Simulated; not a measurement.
# MnBr2 with antiparallel moments: spectral function in the small cell's zone

Wanted: the spectral function A(k,E) of MnBr2 with antiparallel moments along the parent's path.

Calculated with an electronic-structure code; DFT, LDA, plane-wave PAW, default files, scalar-relativistic.

**1. The starting structure**

Symmetry: P-3m1, No. 164, trigonal system. Conventional cell: a = 3.820 Å, b = 3.820 Å, c = 6.190 Å, α = 90.00°, β = 90.00°, γ = 120.00°. Nearest to Br lie 3 Mn at 2.69 Å. Nearest to Mn lie 6 Br at 2.69 Å. How the cell was made: magnetic; ordering vector: [0.5, 0.0, 0.0]. Farther neighbours and most contacts between anions are not listed.

**2. Unfolding onto the small cell**

The supercell folds the bands of 2 small cells together. Projecting each state on the small cell's wave vectors undoes that and gives the initial-state part of what angle-resolved photoemission maps, without matrix elements.

Contents of input.yaml:

```yaml
crystal:
  lattice:
    - [7.64, 0.0, 0.0]
    - [-1.91, 3.3082170425, 0.0]
    - [0.0, 0.0, 6.19]
  atoms:
    - { symbol: Br, position: [0.3333333334, 0.3333333333, 0.75] }
    - { symbol: Br, position: [0.8333333333, 0.3333333333, 0.75] }
    - { symbol: Br, position: [0.1666666666, 0.6666666667, 0.25] }
    - { symbol: Br, position: [0.6666666666, 0.6666666667, 0.25] }
    - { symbol: Mn, position: [0.0, 0.0, 0.0], spin: 4.0 }
    - { symbol: Mn, position: [0.5, 0.0, 0.0], spin: -4.0 }
magnetization:
  spin_polarized: true
kpoints:
  mp_grid: { grid: [6, 6, 4] }
scf:
  occupations: { method: fermi_dirac, width: 0.02 }
  n_extra_bands: 10
hamiltonian:
  xc: lda
  pseudopotentials: { kind: paw }
output:
  forces: true
  stress: true
  dos:
    projected: true
    de: 0.05
    e_range: [-30, 12]
    method: { smearing: { sigma: 0.1, scheme: gaussian } }
  eigenstates:
    kpoints:
      - [0.0, 0.0, 0.0]
      - [0.1, 0.0, 0.0]
      - [0.2, 0.0, 0.0]
      - [0.3, 0.0, 0.0]
      - [0.4, 0.0, 0.0]
      - [0.5, 0.0, 0.0]
      # [... 36 more points ...]
      - [-0.27777833, 0.2777775, 0.5]
      - [-0.333334, 0.333333, 0.5]
    e_range: [-7.0, 6.0]
    unfold: { supercell_matrix: [[2, 0, 0], [0, 1, 0], [0, 0, 1]] }
```

Started as:

```bash
> dft run input.yaml --threads 2 --pin off --max-ram 6144MiB --backend cpu --events-out ev --progress --plain --runs-dir out
```

Numbers of over 12 decimals in the logs are rounded to 6 here.

Output:

```text
scf.n_extra_bands = 10 over 29 filled bands (N_el = 58.0): the run solves 39 bands
Engine: dft, aarch64-unknown-linux-gnu
Pseudopotentials: kind: paw
Pseudopotential: Br, paw, valence charge 7, recommended cutoff 420 eV (normal), Br.paw
Pseudopotential: Mn, paw, valence charge 15, recommended cutoff 420 eV (normal), Mn.paw
Functional definition: SPW92
  exchange = slater_x
  correlation = pw_c
Crystal: 6 atoms, lattice volume = 156.451 Å³
Basis set: ecut = 420 eV, 3079 PW (Γ)
Bands: 39, of which v1, the nominal top of the filled ones, is band 29 counted from 1 (28 counted from 0)
Symmetry: 4 space group operations
Space group: P2/m (ITA 10), of the structure as read, at distance tolerance 5.4e-5 Å
Magnetic group: BNS 10.49 (UNI 56), of the structure as read, at distance tolerance 5.4e-5 Å
k-points: 56 of 144
Non-local potential: Br, projectors of the file, l = 0: 2, l = 1: 2, l = 2: 2
Non-local potential: Mn, projectors of the file, l = 0: 3, l = 1: 2, l = 2: 3, l = 3: 1
PAW form: soft (Blöchl's): semilocal exchange-correlation on the pseudo side does not see the compensation charge
PAW frozen core: Br, regenerated for the run's functional, and the local potential with it (the file was generated under x = pbe(κ = 0.804, μ = 0.219515), c = pbe(β = 0.066725))
PAW frozen core: Mn, regenerated for the run's functional, and the local potential with it (the file was generated under x = pbe(κ = 0.804, μ = 0.219515), c = pbe(β = 0.066725))
PAW one-centre angular grid: Br, 110 points (default); XC on 64 Gauss nodes
PAW one-centre angular grid: Mn, 590 points (default); XC on 64 Gauss nodes
Initial density: superposition of atomic densities (chi_scale 0.1, normalization cell, long waves kept (reshape's long-wave potential 0.18 eV rms))
Starting moments: Σ|m| = 8 μB on 2 of 6 sites
Starting magnetic order: antiferromagnet; a translation exchanges its spin sublattices: spin-degenerate at every k-point
Initial wavefunctions: pseudopotential atomic-orbital guess
Functional: x = slater, c = lda
WARN: the translation (0.5, 0, 0) carries every atom to within crystal.symmetry.tolerance of an atom of its element with the starting moment reversed, but both spin channels are solved: site 0 translated lies 7.07e-11 (fractional; 3.31e-10 Å) from site 1 (counted from 0 in this solve's list of atoms, which can differ from the deck's where the deck declares a space group, asks for a supercell or sets defects), and one [...]
SCF iter   1: F=—  HF=-18464.875381 eV  |F-HF|=—  |Δ(HF+E_count)|=         —  Δρ=8.36e-2 (↑8.36e-2 ↓8.36e-2)  dr2=6.73e1  dr2_m=9.15e-2  M=-0.000 μB ∫|m|=7.184 μB  β_m=0.30  ethr=3.10e-3  ⟨swp⟩=8.5  Hψ=20308  notcnv=0  defer=9
Mixer restart at iter 1: flushing history
preconditioner: auto → Kerker (q_TF=auto, 2.312 Å⁻¹)  [metal: Δε(μ)=0.018 eV  Ē_g=7.778 eV  σ=0.020 eV  W_gap=0.21  n_scr=38 (ndim 8)  ℏωp=19.2 eV  f_vac=0.023  D(μ)=6.91/eV (n_scr^D=66)]
spin=Collinear: Kerker preconditioning applied to the charge; magnetization (m = ρ↑ − ρ↓) channel mixes plain (no charge-response kernel on spin).
SCF iter   2: F=—  HF=-18463.084079 eV  |F-HF|=—  |Δ(HF+E_count)|=    1.79e0  Δρ=3.22e-2 (↑3.22e-2 ↓3.22e-2)  dr2=9.79e0  dr2_m=8.37e-1  M=-0.000 μB ∫|m|=8.915 μB  β_m=0.34  ethr=3.10e-3  ⟨swp⟩=3.4  Hψ=11090  notcnv=0  defer=198
preconditioner: auto → Resta (q_TF=auto, 2.312 Å⁻¹)  ε∞=6.3  [insulator: Δε(μ)=0.437 eV  Ē_g=8.328 eV  σ=0.020 eV  W_gap=1.00  n_scr=38 (ndim 8)  ℏωp=19.2 eV  f_vac=0.015  D(μ)=0.00/eV (n_scr^D=0)  ε∞_Penn≈6.3]
spin=Collinear: Resta preconditioning applied to the charge; magnetization (m = ρ↑ − ρ↓) channel mixes plain (no charge-response kernel on spin).
SCF iter   3: F=—  HF=-18461.742914 eV  |F-HF|=—  |Δ(HF+E_count)|=    1.34e0  Δρ=1.89e-2 (↑1.89e-2 ↓1.89e-2)  dr2=2.53e0  dr2_m=3.69e-1  M=0.000 μB ∫|m|=9.176 μB  β_m=0.55  ethr=3.10e-3  ⟨swp⟩=3.0  Hψ=6953  notcnv=0  defer=492
SCF iter   4: F=—  HF=-18460.937810 eV  |F-HF|=—  |Δ(HF+E_count)|=   8.05e-1  Δρ=7.14e-3 (↑7.14e-3 ↓7.14e-3)  dr2=1.85e-1  dr2_m=2.53e-2  M=0.000 μB ∫|m|=9.404 μB  β_m=0.77  ethr=3.10e-3  ⟨swp⟩=3.1  Hψ=7487  notcnv=0  defer=446
SCF iter   5: F=—  HF=-18461.033927 eV  |F-HF|=—  |Δ(HF+E_count)|=   9.61e-2  Δρ=3.12e-3 (↑3.12e-3 ↓3.12e-3)  dr2=4.72e-2  dr2_m=5.68e-3  M=0.000 μB ∫|m|=9.448 μB  β_m=0.87  ethr=3.18e-4  ⟨swp⟩=2.7  Hψ=7673  notcnv=0  defer=396
SCF iter   6: F=—  HF=-18461.028715 eV  |F-HF|=—  |Δ(HF+E_count)|=   5.21e-3  Δρ=1.44e-3 (↑1.40e-3 ↓1.44e-3)  dr2=2.19e-3  dr2_m=2.58e-3  M=0.000 μB ∫|m|=9.440 μB  β_m=0.94  ethr=8.14e-5  ⟨swp⟩=2.8  Hψ=6258  notcnv=0  defer=396
SCF iter   7: F=—  HF=-18461.028540 eV  |F-HF|=—  |Δ(HF+E_count)|=   1.74e-4  Δρ=3.32e-4 (↑2.04e-4 ↓3.32e-4)  dr2=1.65e-4  dr2_m=6.39e-5  M=0.000 μB ∫|m|=9.438 μB  β_m=0.83  ethr=3.77e-6  ⟨swp⟩=2.0  Hψ=7048  notcnv=0  defer=398
SCF iter   8: F=—  HF=-18461.028469 eV  |F-HF|=—  |Δ(HF+E_count)|=   7.11e-5  Δρ=1.88e-4 (↑1.20e-4 ↓1.88e-4)  dr2=4.74e-5  dr2_m=2.60e-5  M=0.000 μB ∫|m|=9.439 μB  β_m=0.81  ethr=2.84e-7  ⟨swp⟩=2.0  Hψ=7656  notcnv=0  defer=396
SCF iter   9: F=—  HF=-18461.028470 eV  |F-HF|=—  |Δ(HF+E_count)|=   1.09e-6  Δρ=1.17e-4 (↑1.17e-4 ↓7.21e-5)  dr2=1.80e-5  dr2_m=1.05e-5  M=0.000 μB ∫|m|=9.439 μB  β_m=0.69  ethr=8.17e-8  ⟨swp⟩=2.0  Hψ=7274  notcnv=0  defer=396
SCF iter  10: F=—  HF=-18461.028469 eV  |F-HF|=—  |Δ(HF+E_count)|=   1.56e-6  Δρ=2.12e-5 (↑2.12e-5 ↓1.83e-5)  dr2=1.30e-6  dr2_m=3.92e-7  M=0.000 μB ∫|m|=9.439 μB  β_m=0.85  ethr=3.11e-8  ⟨swp⟩=1.5  Hψ=5156  notcnv=0  defer=400
SCF iter  11: F=—  HF=-18461.028469 eV  |F-HF|=—  |Δ(HF+E_count)|=   1.19e-7  Δρ=2.23e-6 (↑2.23e-6 ↓2.05e-6)  dr2=3.77e-8  dr2_m=1.59e-10  M=0.000 μB ∫|m|=9.439 μB  β_m=0.92  ethr=2.23e-9  ⟨swp⟩=2.0  Hψ=6013  notcnv=0  defer=400
SCF iter  12: F=-18461.028469 eV  HF=-18461.028469 eV  |F-HF|=3.57e-10  |Δ(HF+E_count)|=   5.23e-9  Δρ=3.14e-7 (↑3.14e-7 ↓2.68e-7)  dr2=5.58e-10  dr2_m=1.55e-11  M=0.000 μB ∫|m|=9.439 μB  ethr=6.50e-11  ⟨swp⟩=12.2  Hψ=21193  notcnv=0
SCF 1 converged in 12 iterations: F = -18461.028469 eV  dr2 = 5.58e-10
  greatest PAW one-centre occupation: 1.004 electrons in one spin orbital (limit 2), on the Mn atom at site 5 (counted from 0), in its partial waves of l = 1
NSCF: frozen V_eff on 44 k-points
SCF converged after 12 iterations
Magnetization: 0.0000 μB (29.0000 up, 29.0000 down)
Absolute magnetization: 9.4375 μB (∫|ρ↑−ρ↓|, with the PAW one-centre terms)
Spin contamination: 4.9482 ħ² per cell (⟨S²⟩ above its minimum at these occupations)
Per-site moments (μB) at R_I (Å): [(-0.035826, 1.111371), (0.035827, 1.111371), (0.035827, 1.111371), (-0.035826, 1.111371), (4.347421, 1.111371), (-4.347422, 1.111371)]
Free energy (F): -18461.028469 eV
Harris-Foulkes:  -18461.028469 eV  (|F-HF|=3.57e-10)
Internal energy: -18461.028469 eV  (E = F + TS)
E sigma→0 (E₀):  -18461.028469 eV
Fermi energy:    5.576280 eV
--- Per-component energies (eV) ---
  E_band       = -797.863439
  E_kinetic    = 1130.584726
  E_local      = -7166.157954  (includes V_loc(G=0)·N_el)
  E_nonlocal   = 802.207870
  E_hartree    = 2901.375269
  E_xc         = -1261.762669
  E_vxc        = -698.530377  (∫ρ·V_xc dr)
  E_paw        = -11142.852721  (= ΣΔE_a)
  E_vpaw       = -668.718301  (= ΣTr[D̂ρ^β])
  E_aug_tail   = -0.000022  (compensation charges beyond the density's cutoff)
  E_ewald      = -3726.016920
  E_core_change = 1.593951  (= ΣΔE_core)
  E_smearing   = -0.000000  (= −TS)
  E_closure    = 0.000000  (closes the sum)
  Σ components = -18461.028469   (vs F -18461.028469, Δ=0.00e0)
--- Forces (eV/Å), atoms counted from 1 ---
  atom   1  Br     0.01509180     0.00871326     0.57490975
  atom   2  Br     0.01509189     0.00871331     0.57490975
  atom   3  Br    -0.01509189    -0.00871331    -0.57490975
  atom   4  Br    -0.01509180    -0.00871326    -0.57490975
  atom   5  Mn     0.00000000     0.00000000     0.00000000
  atom   6  Mn     0.00000000     0.00000000     0.00000000
  max |Σ_I F_I| component: 1.73e-18 eV/Å
--- Stress (GPa, compression-positive) ---
       -3.802521       0.028331      -0.093837
        0.028331      -3.835235      -0.054177
       -0.093837      -0.054177      -3.972723
  P = ⅓ Tr σ = -3.8702 GPa (-38.702 kbar)
--- Band table (eV; the first three rows and the last of 112) ---
  k-point 0 ↑: bands = [... 25 lower, 3.5918, 3.7148, 4.7604, 4.7684, 6.2936, 6.7584, 6.8251, 7.5550, ... 6 higher]
  k-point 1 ↑: bands = [... 25 lower, 3.5241, 3.5254, 4.7510, 4.8358, 6.3029, 6.7532, 6.8182, 7.5435, ... 6 higher]
  k-point 2 ↑: bands = [... 25 lower, 3.4595, 3.4607, 4.7287, 4.8806, 6.3100, 6.7466, 6.8103, 7.5387, ... 6 higher]
  k-point 55 ↓: bands = [... 25 lower, 3.0897, 3.2940, 4.6718, 4.7509, 6.6170, 6.6746, 6.9639, 7.5307, ... 6 higher]
```

It took 51 s on 2 threads of Arm Neoverse V1, shared host; peak memory 0.74 GiB.

Reading the cycles: dr2 is the Hartree energy of the density residual (eV), the measure of convergence; HF is the Harris–Foulkes estimate of the energy, which meets the free energy F at convergence.

This step gave:

- free energy: -18461.0285 eV
- Fermi energy: 5.576 eV
- absolute magnetization: 9.437 μB
- site moments: -0.03583, 0.03583, 0.03583, -0.03583, 4.347, -4.347 μB
- symmetry operations: 4
- pressure: -3.870 GPa
- gap on the k-mesh: 1.400 eV
- zero of energy: valence-band maximum
- share of occupied states in no projected shell: 0.0077 of the occupied states in the window

A(k,E), total, spin up over k along the path and E. Zero: valence-band maximum.

Ten even steps from '_' (0.03 eV⁻¹) to '@' (4.63 eV⁻¹), each cell a mean:
```
--..__..::------::..______....__------++==..____..::::....__
____....__________..::..____..______....____..::::..::..____
____..________________________..____..____________....______
..::__________________________....::..______________________
++--::::::----::::....::::::::::++==------::....::--::::::--
................::::::::::::::............::----::......::..
----------------==============--------------::--------======
................______________........................______
____________________________________________________________
____......__________________________....____________..______
----::::::::::----::::::::----------::::--::::::--::::::::--
....________________......______....______......____________
@@%%++--::..____........::::==**@@@@****++==--::::......::..
++******==----======----====++**++++****++==------====------
--==++++##**++--::::::::==++====----====++%%%%@@@@@@%%**==--
::::--::::--++##******++--::----::::--++==::::--==----==----
----====--==++++**++++++++++++------------------::----++++++
__....--++++======********++::..______..::====::........--==
____..::--..____..::--------..______::::::::--==--------++##
::--::....::------......____..--::::..________..--------::__
____________________________________________________________
____________________________________________________________
```
Columns: k along the path (Å⁻¹) from 0 to 4.60 (not evenly spaced); rows upwards: E (eV) from -6.02 to 5.02.

A(k,E), total, spin dn over k along the path and E. Zero: valence-band maximum.

Ten even steps from '_' (0.03 eV⁻¹) to '@' (4.63 eV⁻¹), each cell a mean:
```
--..__..::------::..______....__------++==..____..::::....__
____....__________..::..____..______....____..::::..::..____
____..________________________..____..____________....______
..::__________________________....::..______________________
++--::::::----::::....::::::::::++==------::....::--::::::--
................::::::::::::::............::----::......::..
----------------==============--------------::--------======
................______________........................______
____________________________________________________________
____......__________________________....____________..______
----::::::::::----::::::::----------::::--::::::--::::::::--
....________________......______....______......____________
@@%%++--::..____........::::==**@@@@****++==--::::......::..
++******==----======----====++**++++****++==------====------
--==++++##**++--::::::::==++====----====++%%%%@@@@@@%%**==--
::::--::::--++##******++--::----::::--++==::::--==----==----
----====--==++++**++++++++++++------------------::----++++++
__....--++++======********++::..______..::====::........--==
____..::--..____..::--------..______::::::::--==--------++##
::--::....::------......____..--::::..________..--------::__
____________________________________________________________
____________________________________________________________
```
Columns: k along the path (Å⁻¹) from 0 to 4.60 (not evenly spaced); rows upwards: E (eV) from -6.02 to 5.02.

Peaks of A(k,E) at the labelled points: for each region the eleven nearest the zero at most, each over 6 % of that point's highest, and the highest may be left out; weight and spread sum the levels within three half widths or 0.3 eV, so near peaks share levels. Peaks of the spectral function, the first 40 of 66 rows:

| point | weight on | E (eV) | A (1/eV) | weight near the peak | rms spread of levels (eV) |
| --- | --- | --- | --- | --- | --- |
| Γ | total | -3.4 | 6.344 | 2.034 | 0.024 |
| Γ | total | -2.54 | 6.104 | 1.987 | 0.034 |
| Γ | total | -2.06 | 4.083 | 0.93 | 0 |
| Γ | total | -1.66 | 6.553 | 2.127 | 0.058 |
| Γ | total | -1.3 | 15.94 | 5.993 | 0.058 |
| Γ | total | -0.14 | 6.793 | 2.071 | 0.004 |
| Γ | total | 1.4 | 3.659 | 1.03 | 0 |
| Γ | total | 1.9 | 5.75 | 1.889 | 0.033 |
| Γ | total | 2.66 | 7.304 | 3.862 | 0.119 |
| Γ | total | 2.9 | 7.1 | 3.862 | 0.119 |
| Γ | total | 4.72 | 6.457 | 2.02 | 0.002 |
| M | total | -3.86 | 6.912 | 1.999 | 0 |
| M | total | -3.4 | 7.005 | 1.966 | 0.024 |
| M | total | -3.08 | 7.503 | 2.915 | 0.141 |
| M | total | -2.52 | 12.28 | 4.013 | 0.033 |
| M | total | -2.06 | 4.549 | 1.07 | 0 |
| M | total | -1.72 | 5.01 | 1.873 | 0.058 |
| M | total | -0.14 | 6.209 | 1.929 | 0.004 |
| M | total | 1.4 | 3.456 | 0.97 | 0 |
| M | total | 1.9 | 6.321 | 2.111 | 0.033 |
| M | total | 2.66 | 6.692 | 2.138 | 0.051 |
| M | total | 4.7 | 6.439 | 1.98 | 0.002 |
| K | total | -2.92 | 8.874 | 4.451 | 0.141 |
| K | total | -2.68 | 4.982 | 3.448 | 0.184 |
| K | total | -2.4 | 2.61 | 1.484 | 0.129 |
| K | total | -1.84 | 4.662 | 2.315 | 0.111 |
| K | total | -1.7 | 4.602 | 2.315 | 0.111 |
| K | total | -1.32 | 2.656 | 0.662 | 0 |
| K | total | -0.52 | 3.907 | 1.941 | 0.094 |
| K | total | -0.36 | 3.959 | 1.941 | 0.094 |
| K | total | 1.9 | 5.902 | 3.062 | 0.108 |
| K | total | 2.48 | 4.278 | 1.906 | 0.085 |
| K | total | 2.62 | 3.976 | 1.906 | 0.085 |
| A | total | -2.76 | 8.172 | 3.056 | 0.069 |
| A | total | -2.48 | 5.318 | 4.087 | 0.132 |
| A | total | -2.1 | 4.231 | 0.978 | 0.022 |
| A | total | -1.64 | 9.288 | 6.122 | 0.104 |
| A | total | -1.44 | 14.14 | 6.122 | 0.104 |
| A | total | -0.14 | 4.402 | 2.029 | 0.076 |
| A | total | -0.04 | 4.505 | 2.029 | 0.076 |

Edge weights, by row:

| state (among the solved points) | E (eV) | k1 | k2 | k3 | weight |
| --- | --- | --- | --- | --- | --- |
| valence top | 0 | 0.75 | 0 | 0 | 0.5 |
| valence top | 0 | 0.25 | 0 | 0 | 0.5 |
| conduction bottom | 1.4 | 0 | 0 | 0 | 0.515 |
| conduction bottom | 1.4 | 0.5 | 0 | 0 | 0.485 |

The DOS has structure finer than the step of the table below, so its rows give means over 1 eV, whole bins alone (the curve runs from -16.9 to 6.21 eV). Peaks (eV: height): total -14.5: 20.1, -3.4: 13.1, -1.8: 12.7, 1.8: 14.3; Br 4p -4.1: 7.08, -3.4: 7.58, -2.4: 9.16, -1.4: 5.56; Mn 3d -3.4: 5.27, -1.8: 8.85, 1.8: 13.2, 2.7: 8.84; Mn 4s -14.9: 0.590, -4.6: 0.999, 4.5: 1.84, 5.3: 1.60; Mn 4p* 5.8: 3.93.

* holds the states left over by the projection beside any projected weight of its own. The DOS by E, zero at the valence-band maximum; means over each step; values in states/eV/cell:

| E (eV) | total | Br 4p | Mn 3d | Mn 4s | Mn 4p* | Br 4s |
| --- | --- | --- | --- | --- | --- | --- |
| -16 | 0 | 0 | 0 | 0 | 0 | 0 |
| -15 | 4.08 | 0.0271 | 0.0279 | 0.323 | 0.00177 | 3.70 |
| -14 | 3.92 | 0.0159 | 0.0706 | 0.0370 | 0.00140 | 3.79 |
| -13 | 0 | 0 | 0 | 0 | 0 | 0 |
| -12 | 0 | 0 | 0 | 0 | 0 | 0 |
| -11 | 0 | 0 | 0 | 0 | 0 | 0 |
| -10 | 0 | 0 | 0 | 0 | 0 | 0 |
| -9 | 0 | 0 | 0 | 0 | 0 | 0 |
| -8 | 0 | 0 | 0 | 0 | 0 | 0 |
| -7 | 0 | 0 | 0 | 0 | 0 | 0 |
| -6 | 0 | 0 | 0 | 0 | 0 | 0 |
| -5 | 2.17 | 1.60 | 0.153 | 0.357 | 0.0105 | 0.0461 |
| -4 | 6.30 | 4.85 | 0.964 | 0.316 | 0.0798 | 0.0890 |
| -3 | 9.23 | 6.42 | 2.57 | 0.0697 | 0.119 | 0.0460 |
| -2 | 10.1 | 5.62 | 4.33 | 0.0534 | 0.0859 | 0.0317 |
| -1 | 2.67 | 1.50 | 1.13 | 0.00460 | 0.0234 | 0.00873 |
| 0 | 3.51 | 1.84 | 1.61 | 0.00383 | 0.0258 | 0.0222 |
| 1 | 0.305 | 0.00512 | 0.279 | 0.00417 | 0.0154 | 0.00107 |
| 2 | 6.49 | 0.325 | 5.93 | 0.0465 | 0.176 | 0.0135 |
| 3 | 3.26 | 0.505 | 2.60 | 0.0349 | 0.0757 | 0.0401 |
| 4 | 1.32 | 0.301 | 0.0250 | 0.718 | 0.199 | 0.0743 |
| 5 | 2.99 | 0.503 | 0.0261 | 1.33 | 1.04 | 0.0972 |

[end of part 1 of 2]

[Logs are printed without paths, hosts, clocks, repeated set-up lines and the standing remarks that a program may print on its own settings, such as how far it seeks lower states.]

[Hosts, paths, dates, database ids (printed as entryN), source tags and the programs' standing remarks are cut or masked in the printed files.]

[Maps of the electrostatic potential energy from the program leave out the sawtooth potential of an applied field or a dipole correction, so their vacuum need not be flat; work functions include it.]
